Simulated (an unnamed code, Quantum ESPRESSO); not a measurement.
# HfPbO3 (Pm-3m): zone-centre phonons, part 2 of 3

Wanted: the vibrations of HfPbO3 (Pm-3m) at Γ, by two programs.

Quantum ESPRESSO 7.5; DFT LDA, scalar-relativistic, plane waves, GBRV ultrasoft pseudopotentials.

So far. Step 2 (A probe with smearing): A gap of 2.3 eV opens on this mesh, so the crystal is taken as an insulator; the start stands at -9.6 GPa. Step 4 (Ground state): The cell stands at -0.094 GPa, close enough for phonons. The relaxed cell has a = 4.079 Å (conventional setting).

**5. Zone-centre response**

At q = 0 one unit cell holds all displacements; symmetry groups them into irreducible representations that are solved one by one. The response to a field gives ε∞ and the Born charges, which polar modes need.

ph.in reads:

```
phonons
&INPUTPH
  prefix = 'x'
  outdir = './tmp'
  fildyn = 'g.dyn'
  tr2_ph = 1.0d-18
  epsil  = .true.
/
0.000000000000 0.000000000000 0.000000000000
```

The run is started by

```
$ OMP_NUM_THREADS=1 mpirun -n 4 ph.x -nk 4 -in ph.in > ph.out
```

The program printed:

```text
[banners, grids, parts of the stress and lines that vanish by symmetry left out]
[banner, memory and clock lines left out]
Program PHONON v.7.5

     ./tmp/x.save/

     IMPORTANT: XC functional enforced from input :
     Exchange-correlation= PZ
                           (   1   1   0   0   0   0   0)
     Any further DFT definition will be discarded
     Please, verify this is what you really want

     G-vector sticks info

     Check: negative core charge=   -0.000001

     negative rho (up, down):  1.283E-01 0.000E+00
     Reading collected, re-writing distributed wavefunctions in ./tmp/

     Number and degeneracy of irreps per q-point
       N         xq(1)         xq(2)         xq(3)   N irreps
       1   0.000000000   0.000000000   0.000000000       5
        3   3   3   3   3

     Calculation of q =    0.0000000   0.0000000   0.0000000

     phonons

     bravais-lattice index     =            1
     lattice parameter (alat)  =       7.7078  a.u.
     unit-cell volume          =     457.9283 (a.u.)^3
     number of atoms/cell      =            5
     number of atomic types    =            3
     kinetic-energy cut-off    =      45.0000  Ry
     charge density cut-off    =     270.0000  Ry
     convergence threshold     =      1.0E-18
     beta                      =       0.7000
     number of iterations used =            4
     Exchange-correlation= PZ
                           (   1   1   0   0   0   0   0)

     celldm(1)=    7.70784  celldm(2)=    0.00000  celldm(3)=    0.00000
     celldm(4)=    0.00000  celldm(5)=    0.00000  celldm(6)=    0.00000

     crystal axes: (cart. coord. in units of alat)
               a(1) = (  1.0000  0.0000  0.0000 )
               a(2) = (  0.0000  1.0000  0.0000 )
               a(3) = (  0.0000  0.0000  1.0000 )

     reciprocal axes: (cart. coord. in units 2 pi/alat)
               b(1) = (  1.0000  0.0000  0.0000 )
               b(2) = (  0.0000  1.0000  0.0000 )
               b(3) = (  0.0000  0.0000  1.0000 )

     Atoms inside the unit cell:

     Cartesian axes

     site n.  atom      mass           positions (alat units)
        1  Hf    178.4900   tau(    1) = (    0.50000    0.50000    0.50000  )
        2  Pb    207.2000   tau(    2) = (    0.00000    0.00000    0.00000  )
        3  O      15.9990   tau(    3) = (    0.00000    0.50000    0.50000  )
        4  O      15.9990   tau(    4) = (    0.50000    0.00000    0.50000  )
        5  O      15.9990   tau(    5) = (    0.50000    0.50000    0.00000  )

     Computing dynamical matrix for
                    q = (   0.0000000   0.0000000   0.0000000 )

     49 Sym.Ops. (with q -> -q+G )

     G cutoff =  406.3208  (  34457 G-vectors)     FFT grid: ( 45, 45, 45)
     G cutoff =  270.8805  (  18805 G-vectors)  smooth grid: ( 36, 36, 36)
     number of k points=    20
                       cart. coord. in units 2pi/alat
        k(    1) = (   0.0000000   0.0000000   0.0000000), wk =   0.0092593
        k(    2) = (   0.0000000   0.0000000   0.1666667), wk =   0.0555556
        k(    3) = (   0.0000000   0.0000000   0.3333333), wk =   0.0555556
        [... further k-points left out ...]

     PseudoPot. # 1 for Hf read from file:
     ./pseudo/Hf.upf
     Pseudo is Ultrasoft + core correction, Zval = 12.0

     PseudoPot. # 2 for Pb read from file:
     ./pseudo/Pb.upf
     Pseudo is Ultrasoft + core correction, Zval = 14.0

     PseudoPot. # 3 for O  read from file:
     ./pseudo/O.upf
     Pseudo is Ultrasoft + core correction, Zval =  6.0

     Mode symmetry, O_h (m-3m)  point group:

     Electric field:
     Dielectric constant
     Born effective charges as d Force / d E

     Atomic displacements:
     There are    5 irreducible representations

     Representation     1      3 modes -  To be done

     Representation     2      3 modes -  To be done

     Representation     3      3 modes -  To be done

     Representation     4      3 modes -  To be done

     Representation     5      3 modes -  To be done

     Alpha used in Ewald sum =   2.5000

     negative rho (up, down):  1.283E-01 0.000E+00

     Electric Fields Calculation

      iter #   1   av.it.:   9.6
      thresh= 1.000E-02 alpha_mix =  0.700 |ddv_scf|^2 =  8.754E-08

      [... iterations left out ...]
      iter #   9   av.it.:  18.6
      thresh= 4.972E-10 alpha_mix =  0.700 |ddv_scf|^2 =  3.281E-19

     End of electric fields calculation

          Dielectric constant in cartesian axis

          (       6.735420832       0.000000000       0.000000000 )
          (       0.000000000       6.735420832       0.000000000 )
          (       0.000000000       0.000000000       6.735420832 )

          Effective charges (d Force / dE) in cartesian axis without acoustic sum rule applied (asr)

           atom    1  Hf    Mean Z*:        5.68137
      Ex  (        5.68137        0.00000        0.00000 )
      Ey  (        0.00000        5.68137        0.00000 )
      Ez  (        0.00000        0.00000        5.68137 )
           atom    2  Pb    Mean Z*:        3.93332
      Ex  (        3.93332        0.00000        0.00000 )
      Ey  (        0.00000        3.93332        0.00000 )
      Ez  (        0.00000        0.00000        3.93332 )
           atom    3  O     Mean Z*:       -3.21197
      Ex  (       -4.60311        0.00000        0.00000 )
      Ey  (        0.00000       -2.51640        0.00000 )
      Ez  (        0.00000        0.00000       -2.51640 )
           atom    4  O     Mean Z*:       -3.21197
      Ex  (       -2.51640        0.00000        0.00000 )
      Ey  (        0.00000       -4.60311        0.00000 )
      Ez  (        0.00000        0.00000       -2.51640 )
           atom    5  O     Mean Z*:       -3.21197
      Ex  (       -2.51640        0.00000        0.00000 )
      Ey  (        0.00000       -2.51640        0.00000 )
      Ez  (        0.00000        0.00000       -4.60311 )

          Effective charges Sum: Mean:       -0.02121
             -0.02121        0.00000        0.00000
              0.00000       -0.02121        0.00000
              0.00000        0.00000       -0.02121

          Effective charges (d Force / dE) in cartesian axis with asr applied:
           atom    1  Hf    Mean Z*:        5.68562
      E*x (        5.68562        0.00000        0.00000 )
      E*y (        0.00000        5.68562        0.00000 )
      E*z (        0.00000        0.00000        5.68562 )
           atom    2  Pb    Mean Z*:        3.93756
      E*x (        3.93756        0.00000        0.00000 )
      E*y (        0.00000        3.93756        0.00000 )
      E*z (        0.00000        0.00000        3.93756 )
           atom    3  O     Mean Z*:       -3.20773
      E*x (       -4.59886        0.00000        0.00000 )
      E*y (        0.00000       -2.51216        0.00000 )
      E*z (        0.00000        0.00000       -2.51216 )
           atom    4  O     Mean Z*:       -3.20773
      E*x (       -2.51216        0.00000        0.00000 )
      E*y (        0.00000       -4.59886        0.00000 )
      E*z (        0.00000        0.00000       -2.51216 )
           atom    5  O     Mean Z*:       -3.20773
      E*x (       -2.51216        0.00000        0.00000 )
      E*y (        0.00000       -2.51216        0.00000 )
      E*z (        0.00000        0.00000       -4.59886 )

     Representation #   1 modes #   1   2   3

     Self-consistent Calculation

      iter #   1   av.it.:   8.1
      thresh= 1.000E-02 alpha_mix =  0.700 |ddv_scf|^2 =  6.143E-07

      [... iterations left out ...]
      iter #   8   av.it.:  20.7
      thresh= 8.332E-10 alpha_mix =  0.700 |ddv_scf|^2 =  7.120E-19

     End of self-consistent calculation

     Convergence has been achieved

     Representation #   2 modes #   4   5   6

     Self-consistent Calculation

      iter #   1   av.it.:   8.9
      thresh= 1.000E-02 alpha_mix =  0.700 |ddv_scf|^2 =  1.788E-06

      [... iterations left out ...]
      iter #   9   av.it.:  18.9
      thresh= 4.595E-10 alpha_mix =  0.700 |ddv_scf|^2 =  1.815E-19

     End of self-consistent calculation

     Convergence has been achieved

     Representation #   3 modes #   7   8   9

     Self-consistent Calculation

      iter #   1   av.it.:   8.4
      thresh= 1.000E-02 alpha_mix =  0.700 |ddv_scf|^2 =  9.418E-07

      [... iterations left out ...]
      iter #   9   av.it.:  18.6
      thresh= 3.123E-10 alpha_mix =  0.700 |ddv_scf|^2 =  9.829E-20

     End of self-consistent calculation

     Convergence has been achieved

     Representation #   4 modes #  10  11  12

     Self-consistent Calculation

      iter #   1   av.it.:   7.8
      thresh= 1.000E-02 alpha_mix =  0.700 |ddv_scf|^2 =  6.537E-07

      [... iterations left out ...]
      iter #   8   av.it.:  19.2
      thresh= 7.700E-10 alpha_mix =  0.700 |ddv_scf|^2 =  5.756E-19

     End of self-consistent calculation

     Convergence has been achieved

     Representation #   5 modes #  13  14  15

     Self-consistent Calculation

      iter #   1   av.it.:   7.3
      thresh= 1.000E-02 alpha_mix =  0.700 |ddv_scf|^2 =  2.361E-07

      [... iterations left out ...]
      iter #   7   av.it.:  20.7
      thresh= 1.194E-10 alpha_mix =  0.700 |ddv_scf|^2 =  8.560E-21

     End of self-consistent calculation

     Convergence has been achieved

     Number of q in the star =    1
     List of q in the star:
          1   0.000000000   0.000000000   0.000000000

          Dielectric constant in cartesian axis

          (       6.735420832       0.000000000       0.000000000 )
          (       0.000000000       6.735420832       0.000000000 )
          (       0.000000000       0.000000000       6.735420832 )

          Effective charges (d Force / dE) in cartesian axis without acoustic sum rule applied (asr)

           atom    1  Hf    Mean Z*:        5.68137
      Ex  (        5.68137        0.00000        0.00000 )
      Ey  (        0.00000        5.68137        0.00000 )
      Ez  (        0.00000        0.00000        5.68137 )
           atom    2  Pb    Mean Z*:        3.93332
      Ex  (        3.93332        0.00000        0.00000 )
      Ey  (        0.00000        3.93332        0.00000 )
      Ez  (        0.00000        0.00000        3.93332 )
           atom    3  O     Mean Z*:       -3.21197
      Ex  (       -4.60311        0.00000        0.00000 )
      Ey  (        0.00000       -2.51640        0.00000 )
      Ez  (        0.00000        0.00000       -2.51640 )
           atom    4  O     Mean Z*:       -3.21197
      Ex  (       -2.51640        0.00000        0.00000 )
      Ey  (        0.00000       -4.60311        0.00000 )
      Ez  (        0.00000        0.00000       -2.51640 )
           atom    5  O     Mean Z*:       -3.21197
      Ex  (       -2.51640        0.00000        0.00000 )
      Ey  (        0.00000       -2.51640        0.00000 )
      Ez  (        0.00000        0.00000       -4.60311 )

          Effective charges Sum: Mean:       -0.02121
             -0.02121        0.00000        0.00000
              0.00000       -0.02121        0.00000
              0.00000        0.00000       -0.02121

          Effective charges (d Force / dE) in cartesian axis with asr applied:
           atom    1  Hf    Mean Z*:        5.68562
      E*x (        5.68562        0.00000        0.00000 )
      E*y (        0.00000        5.68562        0.00000 )
      E*z (        0.00000        0.00000        5.68562 )
           atom    2  Pb    Mean Z*:        3.93756
      E*x (        3.93756        0.00000        0.00000 )
      E*y (        0.00000        3.93756        0.00000 )
      E*z (        0.00000        0.00000        3.93756 )
           atom    3  O     Mean Z*:       -3.20773
      E*x (       -4.59886        0.00000        0.00000 )
      E*y (        0.00000       -2.51216        0.00000 )
      E*z (        0.00000        0.00000       -2.51216 )
           atom    4  O     Mean Z*:       -3.20773
      E*x (       -2.51216        0.00000        0.00000 )
      E*y (        0.00000       -4.59886        0.00000 )
      E*z (        0.00000        0.00000       -2.51216 )
           atom    5  O     Mean Z*:       -3.20773
      E*x (       -2.51216        0.00000        0.00000 )
      E*y (        0.00000       -2.51216        0.00000 )
      E*z (        0.00000        0.00000       -4.59886 )

     Diagonalizing the dynamical matrix

     q = (    0.000000000   0.000000000   0.000000000 )

 **************************************************************************
     freq (    1) =      -3.741087 [THz] =    -124.789240 [cm-1]
     freq (    2) =      -3.741087 [THz] =    -124.789240 [cm-1]
     freq (    3) =      -3.741087 [THz] =    -124.789240 [cm-1]
     freq (    4) =      -0.221245 [THz] =      -7.379952 [cm-1]
     freq (    5) =      -0.221245 [THz] =      -7.379952 [cm-1]
     freq (    6) =      -0.221245 [THz] =      -7.379952 [cm-1]
     freq (    7) =       2.936089 [THz] =      97.937403 [cm-1]
     freq (    8) =       2.936089 [THz] =      97.937403 [cm-1]
     freq (    9) =       2.936089 [THz] =      97.937403 [cm-1]
     freq (   10) =       4.308749 [THz] =     143.724398 [cm-1]
     freq (   11) =       4.308749 [THz] =     143.724398 [cm-1]
     freq (   12) =       4.308749 [THz] =     143.724398 [cm-1]
     freq (   13) =      18.111026 [THz] =     604.118809 [cm-1]
     freq (   14) =      18.111026 [THz] =     604.118809 [cm-1]
     freq (   15) =      18.111026 [THz] =     604.118809 [cm-1]
 **************************************************************************

     Mode symmetry, O_h (m-3m)  point group:

     freq (   1-   3) =       -124.8  [cm-1]   --> T_1u G_15  G_4- I
     freq (   4-   6) =         -7.4  [cm-1]   --> T_1u G_15  G_4- I
     freq (   7-   9) =         97.9  [cm-1]   --> T_2u G_25  G_5-
     freq (  10-  12) =        143.7  [cm-1]   --> T_1u G_15  G_4- I
     freq (  13-  15) =        604.1  [cm-1]   --> T_1u G_15  G_4- I
```

Read from the output:

```yaml
miss_of_the_charge_sum_rule: 0.02122 e
largest_acoustic_frequency_at_the_zone_centre_before_the_sum_rule: -7.38 cm⁻¹
highest_optical_zone_centre_mode_no_lo_to_term: 604.1 cm⁻¹
lowest_optical_zone_centre_mode: -124.8 cm⁻¹
mean_high_frequency_dielectric_constant: 6.735
largest_born_charge_in_size_third_of_the_trace: 5.681 e
```

Born charge (rows field, columns displacement), before the sum rule (e), principal values of the symmetric part by kind of site:

| atom | atoms with these values | low | middle | high | mean |
| --- | --- | --- | --- | --- | --- |
| Hf1 | 1 | 5.68 | 5.68 | 5.68 | 5.68 |
| Pb2 | 1 | 3.93 | 3.93 | 3.93 | 3.93 |
| O3 | 3 | -4.60 | -2.52 | -2.52 | -3.21 |

In full for Hf1:

```
5.68 0.00 0.00
0.00 5.68 0.00
0.00 0.00 5.68
```

High-frequency dielectric tensor:

```
6.74 0.00 0.00
0.00 6.74 0.00
0.00 0.00 6.74
```

The acoustic modes at Γ come out as far as 7.4 cm⁻¹ from zero, where they should vanish, a small numerical error; the Born charges miss their sum rule by 0.021 e, which is fair. The lowest optical mode is imaginary, 125i cm⁻¹, an instability at this level and on this k mesh.

**6. Zone-centre analysis**

A rigid shift of the crystal must cost nothing, but grids and finite bases break this; the acoustic sum rule is imposed before the matrix is diagonalised again. With Born charges the intensities follow; a static dielectric tensor has no meaning with imaginary modes.

dynmat.in reads:

```
&INPUT
  fildyn = 'g.dyn'
  asr    = 'simple'
  fileig = 'dynmat.eig'
  lperm  = .true.
/
```

The run is started by

```
$ dynmat.x -in dynmat.in > dynmat.out
```

The program printed:

```text
[banner, memory and clock lines left out]
Program DYNMAT v.7.5

     Reading Dynamical Matrix from file g.dyn
     ...Force constants read
     ...epsilon and Z* read
     A direction for q was not specified:TO-LO splitting will be absent

     Polarizability (A^3 units)
     multiply by 0.343429 for Clausius-Mossotti correction
        30.971077    0.000000    0.000000
         0.000000   30.971077    0.000000
         0.000000    0.000000   30.971077

     IR activities are in (D/A)^2/amu units

# mode   [cm-1]    [THz]      IR
    1   -124.19   -3.7232   22.7427
    2   -124.19   -3.7232   22.7427
    3   -124.19   -3.7232   22.7427
    4     -0.00   -0.0000    0.0000
    5     -0.00   -0.0000    0.0000
    6      0.00    0.0000    0.0000
    7     99.05    2.9695    0.0000
    8     99.05    2.9695    0.0000
    9     99.05    2.9695    0.0000
   10    144.04    4.3181   10.7860
   11    144.04    4.3181   10.7860
   12    144.04    4.3181   10.7860
   13    604.29   18.1161   21.0756
   14    604.29   18.1161   21.0756
   15    604.29   18.1161   21.0756

Electronic dielectric permittivity tensor (relative, adimensional)
         6.735421    0.000000    0.000000
         0.000000    6.735421    0.000000
         0.000000    0.000000    6.735421

 ... with zone-center polar mode contributions
        24.889759   -0.000000    0.000000
        -0.000000   24.889759   -0.000000
         0.000000   -0.000000   24.889759

[end of the log left out, with the tail of the file of modes that dynmat.x writes under the same name]
```

Numbers from this step:

```
highest optical zone-centre mode (no LO-TO term) : 604.3 cm⁻¹
lowest optical zone-centre mode                  : -124.2 cm⁻¹
```

Unit eigenvectors of the mass-weighted matrix after the sum rule; no LO-TO term. The modes at Γ (shares of kinetic energy by element, %) (negative means imaginary):

| mode | frequency (cm⁻¹) | Hf % | Pb % | O % |
| --- | --- | --- | --- | --- |
| 1 | -124.2 | 5 | 32 | 63 |
| 2 | -124.2 | 5 | 32 | 63 |
| 3 | -124.2 | 5 | 32 | 63 |
| 4 | 0.0 | 41 | 48 | 11 |
| 5 | 0.0 | 41 | 48 | 11 |
| 6 | 0.0 | 41 | 48 | 11 |
| 7 | 99.0 | 0 | 0 | 100 |
| 8 | 99.0 | 0 | 0 | 100 |
| 9 | 99.0 | 0 | 0 | 100 |
| 10 | 144.0 | 51 | 20 | 29 |
| 11 | 144.0 | 51 | 20 | 29 |
| 12 | 144.0 | 51 | 20 | 29 |
| 13 | 604.3 | 3 | 0 | 97 |
| 14 | 604.3 | 3 | 0 | 97 |
| 15 | 604.3 | 3 | 0 | 97 |

Displacements in mode 1 (-124.2 cm⁻¹), the largest set to 1:
```
Hf1 -0.12 -0.01  0.00
Pb2  0.29  0.03 -0.01
O3  -0.42 -0.12  0.02
O4  -1.00 -0.05  0.02
O5  -1.00 -0.12  0.01
```

Displacements in mode 11 (144.0 cm⁻¹), the largest set to 1:
```
Hf1  0.56  0.00  0.01
Pb2 -0.33  0.00  0.00
O3  -0.06  0.00 -0.01
O4  -1.00  0.00 -0.01
O5  -1.00  0.00  0.00
```

Degenerate modes summed, no LO-TO term; imaginary modes left out. Lines of the infrared spectrum (strongest = 100):

```
position (cm⁻¹)  lines merged  IR intensity, relative
             99             3                     0.0
            144             3                      51
            604             3                     100
```

The rule also moves an optical mode by 1.1 cm⁻¹.

**7. Sum rules set otherwise: a sum rule for molecules or wires on a crystal**

This rule also removes rotations, which suits wires and not a crystal; it is tried to see the harm.

dynmat.in reads:

```
&INPUT
  fildyn = 'g.dyn'
  asr    = 'one-dim'
  fileig = 'dynmat.eig'
  lperm  = .true.
/
```

The run is started by

```
$ dynmat.x -in dynmat.in > dynmat.out
```

The program printed:

```text
[banner, memory and clock lines left out]
Program DYNMAT v.7.5

     Reading Dynamical Matrix from file g.dyn
     ...Force constants read
     ...epsilon and Z* read
asr rotation axis in 1D system=    3
     Acoustic Sum Rule: || Z*(ASR) - Z*(orig)|| =    1.301314E+00
     Acoustic Sum Rule: ||dyn(ASR) - dyn(orig)||=    1.474388E-01
     A direction for q was not specified:TO-LO splitting will be absent

     Polarizability (A^3 units)
     multiply by 0.343429 for Clausius-Mossotti correction
        30.971077    0.000000    0.000000
         0.000000   30.971077    0.000000
         0.000000    0.000000   30.971077

     IR activities are in (D/A)^2/amu units

# mode   [cm-1]    [THz]      IR
    1   -150.81   -4.5212   26.6351
    2   -124.64   -3.7366   22.7956
    3   -124.64   -3.7366   22.7956
    4     -0.00   -0.0000    0.0000
    5     -0.00   -0.0000    0.0000
    6      0.00    0.0000    0.0000
    7      0.00    0.0000    0.0000
    8     97.94    2.9361    0.0000
    9     97.94    2.9361    0.0000
   10    143.74    4.3092   10.7299
   11    143.74    4.3092   10.7299
   12    197.72    5.9276    5.8458
   13    568.50   17.0431   19.0853
   14    604.12   18.1111   21.0789
   15    604.12   18.1111   21.0789

Electronic dielectric permittivity tensor (relative, adimensional)
         6.735421    0.000000    0.000000
         0.000000    6.735421    0.000000
         0.000000    0.000000    6.735421

 ... with zone-center polar mode contributions
        19.082515    5.791181    0.000000
         5.791181   19.082515    0.000000
         0.000000    0.000000   24.873696

[end of the log left out, with the tail of the file of modes that dynmat.x writes under the same name]
```

The program raised no error, yet the settings are not those of a careful run.

The fault: a sum rule for molecules or wires on a crystal; 1 optical mode is projected out to zero frequency, as if it were a rotation.

For a crystal the rule has to be 'simple' or 'crystal'.

Zone-centre frequencies as printed; negative means imaginary. Modes:

```csv
mode,frequency (cm⁻¹)
1,-150.8
2,-124.6
3,-124.6
4,0
5,0
6,0
7,0
8,97.94
9,97.94
10,143.7
11,143.7
12,197.7
13,568.5
14,604.1
15,604.1
```

(Part 2 of 3 ends here.)

[Host names and launcher messages were left out of these logs when they were recorded.]

[Logs are printed without paths, hosts, clocks, repeated set-up lines and the standing remarks that a program may print on its own settings, such as how far it seeks lower states.]

[Hosts, paths, dates, database ids (printed as entryN), source tags and the programs' standing remarks are cut or masked in the printed files.]
